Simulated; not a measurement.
# GaP under biaxial strain, [111] free, part 2 of 3

How do the gap, the valleys and the masses of GaP change in a film strained to its substrate, grown along [111]? The cell was relaxed beforehand at this level; its volume lies 0.1 % over that of the starting entry.

DFT r2SCAN, spin-orbit coupling, plane waves, PAW; PAW set soft_1.

So far, gap (eV): step 4 (band edges, strain +0 %) 1.82; step 6 (strain -0.005) 1.78; step 8 (strain 0.005) 1.81.

### 10. Band edges, strain -1 %

input.yaml reads:

```yaml
crystal:
  lattice:
    - [0.0259199285, 2.7244110792, 2.7244110792]
    - [2.7244110792, 0.0259199285, 2.7244110792]
    - [2.7244110792, 2.7244110792, 0.0259199285]
  atoms:
    - { symbol: Ga, position: [-0.0006442727, -0.0006442727, -0.0006442727] }
    - { symbol: P, position: [0.7506442727, 0.7506442727, 0.7506442727] }
kpoints:
  mp_grid: { grid: [8, 8, 8] }
hamiltonian:
  xc: r2scan
  pseudopotentials: { kind: paw_fr, paw: { folder: soft_1 } }
scf:
  occupations: { method: gaussian, width: 0.01 }
  n_extra_bands: 16
output:
  eigenvalues: true
  eigenstates:
    kpoints:
      - [-0.000441982, 0.430505562, 0.430505562]
      - [-0.00040898, 0.43397439, 0.43397439]
      - [0.003026846, 0.430538565, 0.43397439]
      - [0.003026846, 0.43397439, 0.430538565]
      - [0.002034186, 0.43298173, 0.435411226]
      - [-0.002871478, 0.432935058, 0.430505562]
      - [0.002034186, 0.435411226, 0.43298173]
      - [-0.002871478, 0.430505562, 0.432935058]
      [... 257 more points cut here ...]
magnetization:
  noncollinear: true
  spin_orbit: true
checkpoint:
  read: start.run
  write: ck
  compress: false
  write_wavefunctions: false
  write_every: 100000
```

Launch:

```sh
dft run input.yaml --threads 4 --pin off --max-ram 9216MiB --backend cpu --events-out ev --progress --plain --runs-dir out
```

Numbers of over 12 decimals in the logs are rounded to 6 here.

Log:

```text
[...]
Crystal: 2 atoms, lattice volume = 39.866 Å³
Basis set: ecut = 500 eV, 971 PW (Γ), exchange–correlation on 120×120×120 points (64 copies of the dense FFT grid, shifted against one another)
Bands: 34, of which v1, the nominal top of the filled ones, is band 18 counted from 1 (17 counted from 0)
Symmetry: 6 space group operations + 6 with time reversal
[...]
k-point 0: bands = [... 14 lower, 7.1057, 7.1057, 7.1467, 7.1467, 9.5655, 9.5655, 11.1091, 11.1091, ... 12 higher]
  k-point 1: bands = [... 14 lower, 6.7604, 6.7611, 6.8738, 6.8768, 10.0124, 10.0144, 11.5048, 11.5286, ... 12 higher]
  k-point 2: bands = [... 14 lower, 6.2981, 6.2987, 6.4012, 6.4051, 9.6351, 9.6367, 12.0686, 12.0752, ... 12 higher]
  k-point 64: bands = [... 14 lower, 5.9256, 5.9256, 5.9936, 5.9936, 9.3300, 9.3300, 12.1552, 12.1552, ... 12 higher]
[key lines of the parts left out:]
SCF converged after 3 iterations
Magnetization: |M| = 0.0000 μB,  M = (+0.0000, +0.0000, +0.0000) μB
Free energy (F): -4547.769701 eV
Fermi energy:    8.036907 eV
```

Run time: 55 s. Hardware: 4 threads of Intel Xeon at 2.50GHz (Skylake/Cascade Lake), shared host; peak memory 0.8 GiB; 3.5 min of CPU time.

Principal masses from central differences at 0.008 and 0.03 1/Å; none where several bands meet, where no mass tensor could be fitted or where the gap at the point is too small for a parabola; none for the valence maximum, since another band lies close below it and the curvature changes within a few kT or between the two step lengths. Band extrema:

```tsv
band	point	k1	k2	k3	valleys in the zone	degeneracy	E - E_VBM (eV)	direct gap there (eV)	m1 (m_e)	m2 (m_e)	m3 (m_e)	DOS mass of one valley (m_e)	conductivity mass (m_e)	non-parabolicity (1/eV)
conduction	Γ-X	-4.00e-4	0.4305	0.4305	6	2	1.74	4.519	0.187	0.286	1.17	0.397	0.309	-
conduction	L	0	0.5	0	3	2	1.976	3.216	0.137	0.143	1.76	0.326	0.202	-
conduction	L	0.5	0.5	0.5	1	2	2.183	3.336	0.142	0.142	1.81	0.332	0.205	-
conduction	Γ	0	0	0	1	2	2.419	2.419	0.117	0.152	0.152	0.139	0.138	0.74
valence	Γ	0	0	0	1	2	0	2.419	-	-	-	-	-	-
```

The gap is 1.740 eV, -79 meV against the first member of the series.

### 11. Cell, strain +1 %

The cell differs from the one that the last finished run ended in (α 59.4 → 60.6°, β 59.4 → 60.6°, γ 59.4 → 60.6°; other edges change by under 0.2 %).

input.yaml, the sections that differ from step 10:

```yaml
crystal:
  lattice:
    - [-0.0256562787, 2.7273498447, 2.7273498447]
    - [2.7273498447, -0.0256562787, 2.7273498447]
    - [2.7273498447, 2.7273498447, -0.0256562787]
  atoms:
    - { symbol: Ga, position: [0.0, 0.0, 0.0] }
    - { symbol: P, position: [0.75, 0.75, 0.75] }
scf:
  occupations: { method: gaussian, width: 0.02 }
output:
  forces: true
  stress: true
  eigenvalues: true
relax:
  adjacent_minimum: "off"
  f_tol: 0.001
  max_steps: 60
# kpoints, hamiltonian, magnetization: as in step 10
# checkpoint: removed
```

Log:

```text
[...]
Crystal: 2 atoms, lattice volume = 41.147 Å³
Basis set: ecut = 500 eV, 1031 PW (Γ), exchange–correlation on 120×120×120 points (64 copies of the dense FFT grid, shifted against one another)
Bands: 26, of which v1, the nominal top of the filled ones, is band 18 counted from 1 (17 counted from 0)
[...]
k-point 64: bands = [... 14 lower, 5.4289, 5.4289, 5.4952, 5.4952, 8.5244, 8.5244, 11.6208, 11.6208, ... 4 higher]
--- Relaxed structure (4 steps of the walk, 4 accepted, 0 SCFs on fresh bases) ---
  F+E_penalty+E_count = -4547.76993161 eV   max|allowed force component| = 5.520e-4 eV/Å
  atoms:
    - { symbol: Ga, position: [0.000600972, 0.000600972, 0.000600972] }
    - { symbol: P, position: [0.749399, 0.749399, 0.749399] }
[key lines of the parts left out:]
SCF converged after 2 iterations
Magnetization: |M| = 0.0000 μB,  M = (+0.0000, +0.0000, +0.0000) μB
Free energy (F): -4547.769932 eV
Fermi energy:    7.640453 eV
P = ⅓ Tr σ = -1.3338 GPa (-13.338 kbar)
```

Run time: 62 s. Hardware: 4 threads; peak memory 0.74 GiB; 3.8 min of CPU time.

With a free strain of -0.41 %, built into this cell, the stress on the free axis is gone.

### 12. Band edges, strain +1 %

input.yaml reads:

```yaml
crystal:
  lattice:
    - [-0.0256562787, 2.7273498447, 2.7273498447]
    - [2.7273498447, -0.0256562787, 2.7273498447]
    - [2.7273498447, 2.7273498447, -0.0256562787]
  atoms:
    - { symbol: Ga, position: [0.000600972, 0.000600972, 0.000600972] }
    - { symbol: P, position: [0.749399028, 0.749399028, 0.749399028] }
kpoints:
  mp_grid: { grid: [8, 8, 8] }
hamiltonian:
  xc: r2scan
  pseudopotentials: { kind: paw_fr, paw: { folder: soft_1 } }
scf:
  occupations: { method: gaussian, width: 0.01 }
  n_extra_bands: 16
output:
  eigenvalues: true
  eigenstates:
    kpoints:
      - [-0.000129866, 0.429301422, 0.429301422]
      - [-0.000162533, 0.432773992, 0.432773992]
      - [0.003342704, 0.429268756, 0.432773992]
      - [0.003342704, 0.432773992, 0.429268756]
      - [0.002302513, 0.431733801, 0.434212377]
      - [-0.002608442, 0.431779998, 0.429301422]
      - [0.002302513, 0.434212377, 0.431733801]
      - [-0.002608442, 0.429301422, 0.431779998]
      [... 257 more points cut here ...]
magnetization:
  noncollinear: true
  spin_orbit: true
checkpoint:
  read: start.run
  write: ck
  compress: false
  write_wavefunctions: false
  write_every: 100000
```

Log:

```text
[...]
Crystal: 2 atoms, lattice volume = 41.147 Å³
Basis set: ecut = 500 eV, 1031 PW (Γ), exchange–correlation on 120×120×120 points (64 copies of the dense FFT grid, shifted against one another)
Bands: 34, of which v1, the nominal top of the filled ones, is band 18 counted from 1 (17 counted from 0)
Symmetry: 6 space group operations + 6 with time reversal
[...]
k-point 0: bands = [... 14 lower, 6.6709, 6.6709, 6.7565, 6.7565, 8.8905, 8.8905, 10.7240, 10.7240, ... 12 higher]
  k-point 1: bands = [... 14 lower, 6.4091, 6.4098, 6.5096, 6.5124, 9.4991, 9.5001, 11.1292, 11.1406, ... 12 higher]
  k-point 2: bands = [... 14 lower, 5.9747, 5.9755, 6.0666, 6.0704, 9.2034, 9.2048, 11.6812, 11.6846, ... 12 higher]
  k-point 64: bands = [... 14 lower, 5.4289, 5.4289, 5.4952, 5.4952, 8.5244, 8.5244, 11.6208, 11.6208, ... 12 higher]
[key lines of the parts left out:]
SCF converged after 3 iterations
Magnetization: |M| = 0.0000 μB,  M = (+0.0000, +0.0000, +0.0000) μB
Free energy (F): -4547.769932 eV
Fermi energy:    7.640449 eV
```

Run time: 52 s. Hardware: 4 threads; peak memory 0.81 GiB.

Principal masses from central differences at 0.008 and 0.03 1/Å; none where several bands meet, where no mass tensor could be fitted or where the gap at the point is too small for a parabola. Band extrema:

```tsv
band	point	k1	k2	k3	valleys in the zone	degeneracy	E - E_VBM (eV)	direct gap there (eV)	m1 (m_e)	m2 (m_e)	m3 (m_e)	DOS mass of one valley (m_e)	conductivity mass (m_e)	non-parabolicity (1/eV)
conduction	Γ-X	-1.00e-4	0.4293	0.4293	6	2	1.783	4.462	0.19	0.287	1.11	0.393	0.311	-
conduction	L	0	0.5	0	3	2	1.962	3.12	0.136	0.142	1.76	0.324	0.201	-
conduction	L	0.5	0.5	0.5	1	2	1.768	3.029	0.138	0.138	1.73	0.32	0.198	-
conduction	Γ	0	0	0	1	2	2.134	2.134	0.119	0.119	0.143	0.126	0.126	0.74
valence	Γ	0	0	0	1	2	0	2.134	0.0973	0.65	0.65	0.345	0.225	7.8
```

The gap is 1.768 eV, -51 meV against the first member of the series.

### 13. Cell, strain -1.5 %

The cell differs from the one that the last finished run ended in (α 60.6 → 59.0°, β 60.6 → 59.0°, γ 60.6 → 59.0°; other edges change by under 0.2 %).

input.yaml, the sections that differ from step 12:

```yaml
crystal:
  lattice:
    - [0.0391769762, 2.7240393838, 2.7240393838]
    - [2.7240393838, 0.0391769762, 2.7240393838]
    - [2.7240393838, 2.7240393838, 0.0391769762]
  atoms:
    - { symbol: Ga, position: [0.0, 0.0, 0.0] }
    - { symbol: P, position: [0.75, 0.75, 0.75] }
scf:
  occupations: { method: gaussian, width: 0.02 }
output:
  forces: true
  stress: true
  eigenvalues: true
relax:
  adjacent_minimum: "off"
  f_tol: 0.001
  max_steps: 60
# kpoints, hamiltonian, magnetization: as in step 12
# checkpoint: removed
```

Log:

```text
[...]
Crystal: 2 atoms, lattice volume = 39.555 Å³
Basis set: ecut = 500 eV, 977 PW (Γ), exchange–correlation on 120×120×120 points (64 copies of the dense FFT grid, shifted against one another)
Bands: 26, of which v1, the nominal top of the filled ones, is band 18 counted from 1 (17 counted from 0)
[...]
k-point 64: bands = [... 14 lower, 6.0560, 6.0560, 6.1244, 6.1244, 9.5399, 9.5399, 12.2940, 12.2940, ... 4 higher]
--- Relaxed structure (4 steps of the walk, 4 accepted, 0 SCFs on fresh bases) ---
  F+E_penalty+E_count = -4547.76286023 eV   max|allowed force component| = 5.989e-4 eV/Å
  atoms:
    - { symbol: Ga, position: [-0.00100127, -0.00100127, -0.00100127] }
    - { symbol: P, position: [0.751001, 0.751001, 0.751001] }
[key lines of the parts left out:]
SCF converged after 2 iterations
Magnetization: |M| = 0.0000 μB,  M = (+0.0000, +0.0000, +0.0000) μB
Free energy (F): -4547.762860 eV
Fermi energy:    8.127290 eV
P = ⅓ Tr σ = 2.1972 GPa (21.972 kbar)
```

It took 60 s on 4 threads; peak memory 0.72 GiB.

With a free strain of +0.66 %, built into this cell, the stress on the free axis is gone.

### 14. Band edges, strain -1.5 %

input.yaml reads:

```yaml
crystal:
  lattice:
    - [0.0391769762, 2.7240393838, 2.7240393838]
    - [2.7240393838, 0.0391769762, 2.7240393838]
    - [2.7240393838, 2.7240393838, 0.0391769762]
  atoms:
    - { symbol: Ga, position: [-0.0010012727, -0.0010012727, -0.0010012727] }
    - { symbol: P, position: [0.7510012727, 0.7510012727, 0.7510012727] }
kpoints:
  mp_grid: { grid: [8, 8, 8] }
hamiltonian:
  xc: r2scan
  pseudopotentials: { kind: paw_fr, paw: { folder: soft_1 } }
scf:
  occupations: { method: gaussian, width: 0.01 }
  n_extra_bands: 16
output:
  eigenvalues: true
  eigenstates:
    kpoints:
      - [-0.000678001, 0.437147002, 0.437147002]
      - [-0.00062812, 0.440615357, 0.440615357]
      - [0.002790353, 0.437196884, 0.440615357]
      - [0.002790353, 0.440615357, 0.437196884]
      - [0.001809767, 0.439634771, 0.442051996]
      - [-0.003095227, 0.439564228, 0.437147002]
      - [0.001809767, 0.442051996, 0.439634771]
      - [-0.003095227, 0.437147002, 0.439564228]
      [... 257 more points cut here ...]
magnetization:
  noncollinear: true
  spin_orbit: true
checkpoint:
  read: start.run
  write: ck
  compress: false
  write_wavefunctions: false
  write_every: 100000
```

Log:

```text
[...]
Crystal: 2 atoms, lattice volume = 39.555 Å³
Basis set: ecut = 500 eV, 977 PW (Γ), exchange–correlation on 120×120×120 points (64 copies of the dense FFT grid, shifted against one another)
Bands: 34, of which v1, the nominal top of the filled ones, is band 18 counted from 1 (17 counted from 0)
Symmetry: 6 space group operations + 6 with time reversal
[...]
k-point 0: bands = [... 14 lower, 7.2256, 7.2256, 7.2720, 7.2720, 9.7112, 9.7112, 11.1882, 11.1882, ... 12 higher]
  k-point 1: bands = [... 14 lower, 6.8244, 6.8251, 6.9898, 6.9926, 10.1213, 10.1244, 11.5729, 11.6041, ... 12 higher]
  k-point 2: bands = [... 14 lower, 6.3596, 6.3604, 6.5052, 6.5088, 9.7383, 9.7408, 12.1430, 12.1526, ... 12 higher]
  k-point 64: bands = [... 14 lower, 6.0560, 6.0560, 6.1244, 6.1244, 9.5399, 9.5399, 12.2940, 12.2940, ... 12 higher]
[key lines of the parts left out:]
SCF converged after 3 iterations
Magnetization: |M| = 0.0000 μB,  M = (+0.0000, +0.0000, +0.0000) μB
Free energy (F): -4547.762860 eV
Fermi energy:    8.127384 eV
```

Wall time 54 s (4 threads); peak memory 0.79 GiB.

Principal masses from central differences at 0.008 and 0.03 1/Å; none where several bands meet, where no mass tensor could be fitted or where the gap at the point is too small for a parabola; none for the valence maximum, since another band lies close below it and the curvature changes within a few kT or between the two step lengths. Band extrema:

```tsv
band	point	k1	k2	k3	valleys in the zone	degeneracy	E - E_VBM (eV)	direct gap there (eV)	m1 (m_e)	m2 (m_e)	m3 (m_e)	DOS mass of one valley (m_e)	conductivity mass (m_e)	non-parabolicity (1/eV)
conduction	Γ-X	-7.00e-4	0.4371	0.4371	6	2	1.687	4.502	0.171	0.341	1.41	0.435	0.317	-
conduction	L	0	0.5	0	3	2	1.949	3.222	0.136	0.146	1.76	0.326	0.202	-
conduction	L	0.5	0.5	0.5	1	2	2.268	3.416	0.144	0.144	1.83	0.336	0.207	-
conduction	Γ	0	0	0	1	2	2.439	2.439	0.109	0.166	0.166	0.145	0.142	0.84
valence	Γ	0	0	0	1	2	0	2.439	-	-	-	-	-	-
```

The gap is 1.687 eV, -132 meV against the first member of the series.

### 15. Cell, strain +1.5 %

The cell differs from the one that the last finished run ended in (α 59.0 → 60.9°, β 59.0 → 60.9°, γ 59.0 → 60.9°; other edges change by under 0.2 %).

input.yaml, the sections that differ from step 14:

```yaml
crystal:
  lattice:
    - [-0.0384437657, 2.7281911009, 2.7281911009]
    - [2.7281911009, -0.0384437657, 2.7281911009]
    - [2.7281911009, 2.7281911009, -0.0384437657]
  atoms:
    - { symbol: Ga, position: [0.0, 0.0, 0.0] }
    - { symbol: P, position: [0.75, 0.75, 0.75] }
scf:
  occupations: { method: gaussian, width: 0.02 }
output:
  forces: true
  stress: true
  eigenvalues: true
relax:
  adjacent_minimum: "off"
  f_tol: 0.001
  max_steps: 60
# kpoints, hamiltonian, magnetization: as in step 14
# checkpoint: removed
```

Log:

```text
[...]
Crystal: 2 atoms, lattice volume = 41.470 Å³
Basis set: ecut = 500 eV, 1037 PW (Γ), exchange–correlation on 120×120×120 points (64 copies of the dense FFT grid, shifted against one another)
Bands: 26, of which v1, the nominal top of the filled ones, is band 18 counted from 1 (17 counted from 0)
[...]
k-point 64: bands = [... 14 lower, 5.3112, 5.3112, 5.3770, 5.3770, 8.3314, 8.3314, 11.4925, 11.4925, ... 4 higher]
--- Relaxed structure (5 steps of the walk, 5 accepted, a final SCF from which it went on, 0 SCFs on fresh bases) ---
  F+E_penalty+E_count = -4547.76363248 eV   max|allowed force component| = 2.824e-6 eV/Å
  atoms:
    - { symbol: Ga, position: [0.000894271, 0.000894271, 0.000894271] }
    - { symbol: P, position: [0.749106, 0.749106, 0.749106] }
[key lines of the parts left out:]
SCF converged after 3 iterations
Magnetization: |M| = 0.0000 μB,  M = (+0.0000, +0.0000, +0.0000) μB
Free energy (F): -4547.763632 eV
Fermi energy:    7.509191 eV
P = ⅓ Tr σ = -1.9574 GPa (-19.574 kbar)
```

The job ended after 75 s (4 threads; peak memory 0.74 GiB; 4.6 min of CPU time).

With a free strain of -0.62 %, built into this cell, the stress on the free axis is gone.

### 16. Band edges, strain +1.5 %

input.yaml reads:

```yaml
crystal:
  lattice:
    - [-0.0384437657, 2.7281911009, 2.7281911009]
    - [2.7281911009, -0.0384437657, 2.7281911009]
    - [2.7281911009, 2.7281911009, -0.0384437657]
  atoms:
    - { symbol: Ga, position: [0.0008942706, 0.0008942706, 0.0008942706] }
    - { symbol: P, position: [0.7491057294, 0.7491057294, 0.7491057294] }
kpoints:
  mp_grid: { grid: [8, 8, 8] }
hamiltonian:
  xc: r2scan
  pseudopotentials: { kind: paw_fr, paw: { folder: soft_1 } }
scf:
  occupations: { method: gaussian, width: 0.01 }
  n_extra_bands: 16
output:
  eigenvalues: true
  eigenstates:
    kpoints:
      - [-0.000272951, 0.431935345, 0.431935345]
      - [-0.000321899, 0.435408985, 0.435408985]
      - [0.00320069, 0.431886396, 0.435408985]
      - [0.00320069, 0.435408985, 0.431886396]
      - [0.002148672, 0.434356968, 0.436847815]
      - [-0.002763798, 0.434426191, 0.431935345]
      - [0.002148672, 0.436847815, 0.434356968]
      - [-0.002763798, 0.431935345, 0.434426191]
      [... 257 more points cut here ...]
magnetization:
  noncollinear: true
  spin_orbit: true
checkpoint:
  read: start.run
  write: ck
  compress: false
  write_wavefunctions: false
  write_every: 100000
```

Log:

```text
[...]
Crystal: 2 atoms, lattice volume = 41.470 Å³
Basis set: ecut = 500 eV, 1037 PW (Γ), exchange–correlation on 120×120×120 points (64 copies of the dense FFT grid, shifted against one another)
Bands: 34, of which v1, the nominal top of the filled ones, is band 18 counted from 1 (17 counted from 0)
Symmetry: 6 space group operations + 6 with time reversal
[...]
k-point 0: bands = [... 14 lower, 6.5587, 6.5587, 6.6870, 6.6870, 8.7124, 8.7124, 10.6093, 10.6093, ... 12 higher]
  k-point 1: bands = [... 14 lower, 6.3055, 6.3064, 6.4388, 6.4413, 9.3591, 9.3602, 11.0089, 11.0211, ... 12 higher]
  k-point 2: bands = [... 14 lower, 5.8823, 5.8833, 5.9991, 6.0026, 9.0941, 9.0961, 11.5655, 11.5693, ... 12 higher]
  k-point 64: bands = [... 14 lower, 5.3112, 5.3112, 5.3770, 5.3770, 8.3314, 8.3314, 11.4925, 11.4925, ... 12 higher]
[key lines of the parts left out:]
SCF converged after 3 iterations
Magnetization: |M| = 0.0000 μB,  M = (+0.0000, +0.0000, +0.0000) μB
Free energy (F): -4547.763632 eV
Fermi energy:    7.509191 eV
```

Run time: 51 s. Hardware: 4 threads; peak memory 0.81 GiB.

Principal masses from central differences at 0.008 and 0.03 1/Å; none where several bands meet, where no mass tensor could be fitted or where the gap at the point is too small for a parabola. Band extrema:

```tsv
band	point	k1	k2	k3	valleys in the zone	degeneracy	E - E_VBM (eV)	direct gap there (eV)	m1 (m_e)	m2 (m_e)	m3 (m_e)	DOS mass of one valley (m_e)	conductivity mass (m_e)	non-parabolicity (1/eV)
conduction	Γ-X	-3.00e-4	0.4319	0.4319	6	2	1.755	4.413	0.177	0.332	1.24	0.417	0.317	-
conduction	L	0	0.5	0	3	2	1.931	3.084	0.135	0.144	1.77	0.325	0.201	-
conduction	L	0.5	0.5	0.5	1	2	1.644	2.954	0.136	0.136	1.7	0.316	0.196	-
conduction	Γ	0	0	0	1	2	2.025	2.025	0.113	0.113	0.146	0.123	0.122	0.75
valence	Γ	0	0	0	1	2	0	2.025	0.0955	0.689	0.689	0.356	0.224	5.9
```

The gap is 1.644 eV, -175 meV against the first member of the series.

### 17. Cell, strain -2 %

The cell differs from the one that the last finished run ended in (α 60.9 → 58.7°, β 60.9 → 58.7°, γ 60.9 → 58.7°; other edges change by under 0.2 %).

input.yaml, the sections that differ from step 16:

```yaml
crystal:
  lattice:
    - [0.0523863355, 2.7236199999, 2.7236199999]
    - [2.7236199999, 0.0523863355, 2.7236199999]
    - [2.7236199999, 2.7236199999, 0.0523863355]
  atoms:
    - { symbol: Ga, position: [0.0, 0.0, 0.0] }
    - { symbol: P, position: [0.75, 0.75, 0.75] }
scf:
  occupations: { method: gaussian, width: 0.02 }
output:
  forces: true
  stress: true
  eigenvalues: true
relax:
  adjacent_minimum: "off"
  f_tol: 0.001
  max_steps: 60
# kpoints, hamiltonian, magnetization: as in step 16
# checkpoint: removed
```

Log:

```text
[...]
Crystal: 2 atoms, lattice volume = 39.243 Å³
Basis set: ecut = 500 eV, 977 PW (Γ), exchange–correlation on 120×120×120 points (64 copies of the dense FFT grid, shifted against one another)
Bands: 26, of which v1, the nominal top of the filled ones, is band 18 counted from 1 (17 counted from 0)
[...]
k-point 64: bands = [... 14 lower, 6.1893, 6.1893, 6.2582, 6.2582, 9.7530, 9.7530, 12.4351, 12.4351, ... 4 higher]
--- Relaxed structure (5 steps of the walk, 5 accepted, 0 SCFs on fresh bases) ---
  F+E_penalty+E_count = -4547.75312417 eV   max|allowed force component| = 6.239e-5 eV/Å
  atoms:
    - { symbol: Ga, position: [-0.00135082, -0.00135082, -0.00135082] }
    - { symbol: P, position: [0.751351, 0.751351, 0.751351] }
[key lines of the parts left out:]
SCF converged after 2 iterations
Magnetization: |M| = 0.0000 μB,  M = (+0.0000, +0.0000, +0.0000) μB
Free energy (F): -4547.753124 eV
Fermi energy:    8.218110 eV
P = ⅓ Tr σ = 2.9839 GPa (29.839 kbar)
```

Run time: 76 s. Hardware: 4 threads; peak memory 0.72 GiB; 4.7 min of CPU time.

With a free strain of +0.88 %, built into this cell, the stress on the free axis is gone.

(Continued in part 3 of 3.)

[Launcher and loader lines and one remark on files are left out of these logs.]

[Logs are printed without paths, hosts, clocks, repeated set-up lines and the standing remarks that a program may print on its own settings, such as how far it seeks lower states.]

[Hosts, paths, dates, database ids (printed as entryN), source tags and the programs' standing remarks are cut or masked in the printed files.]
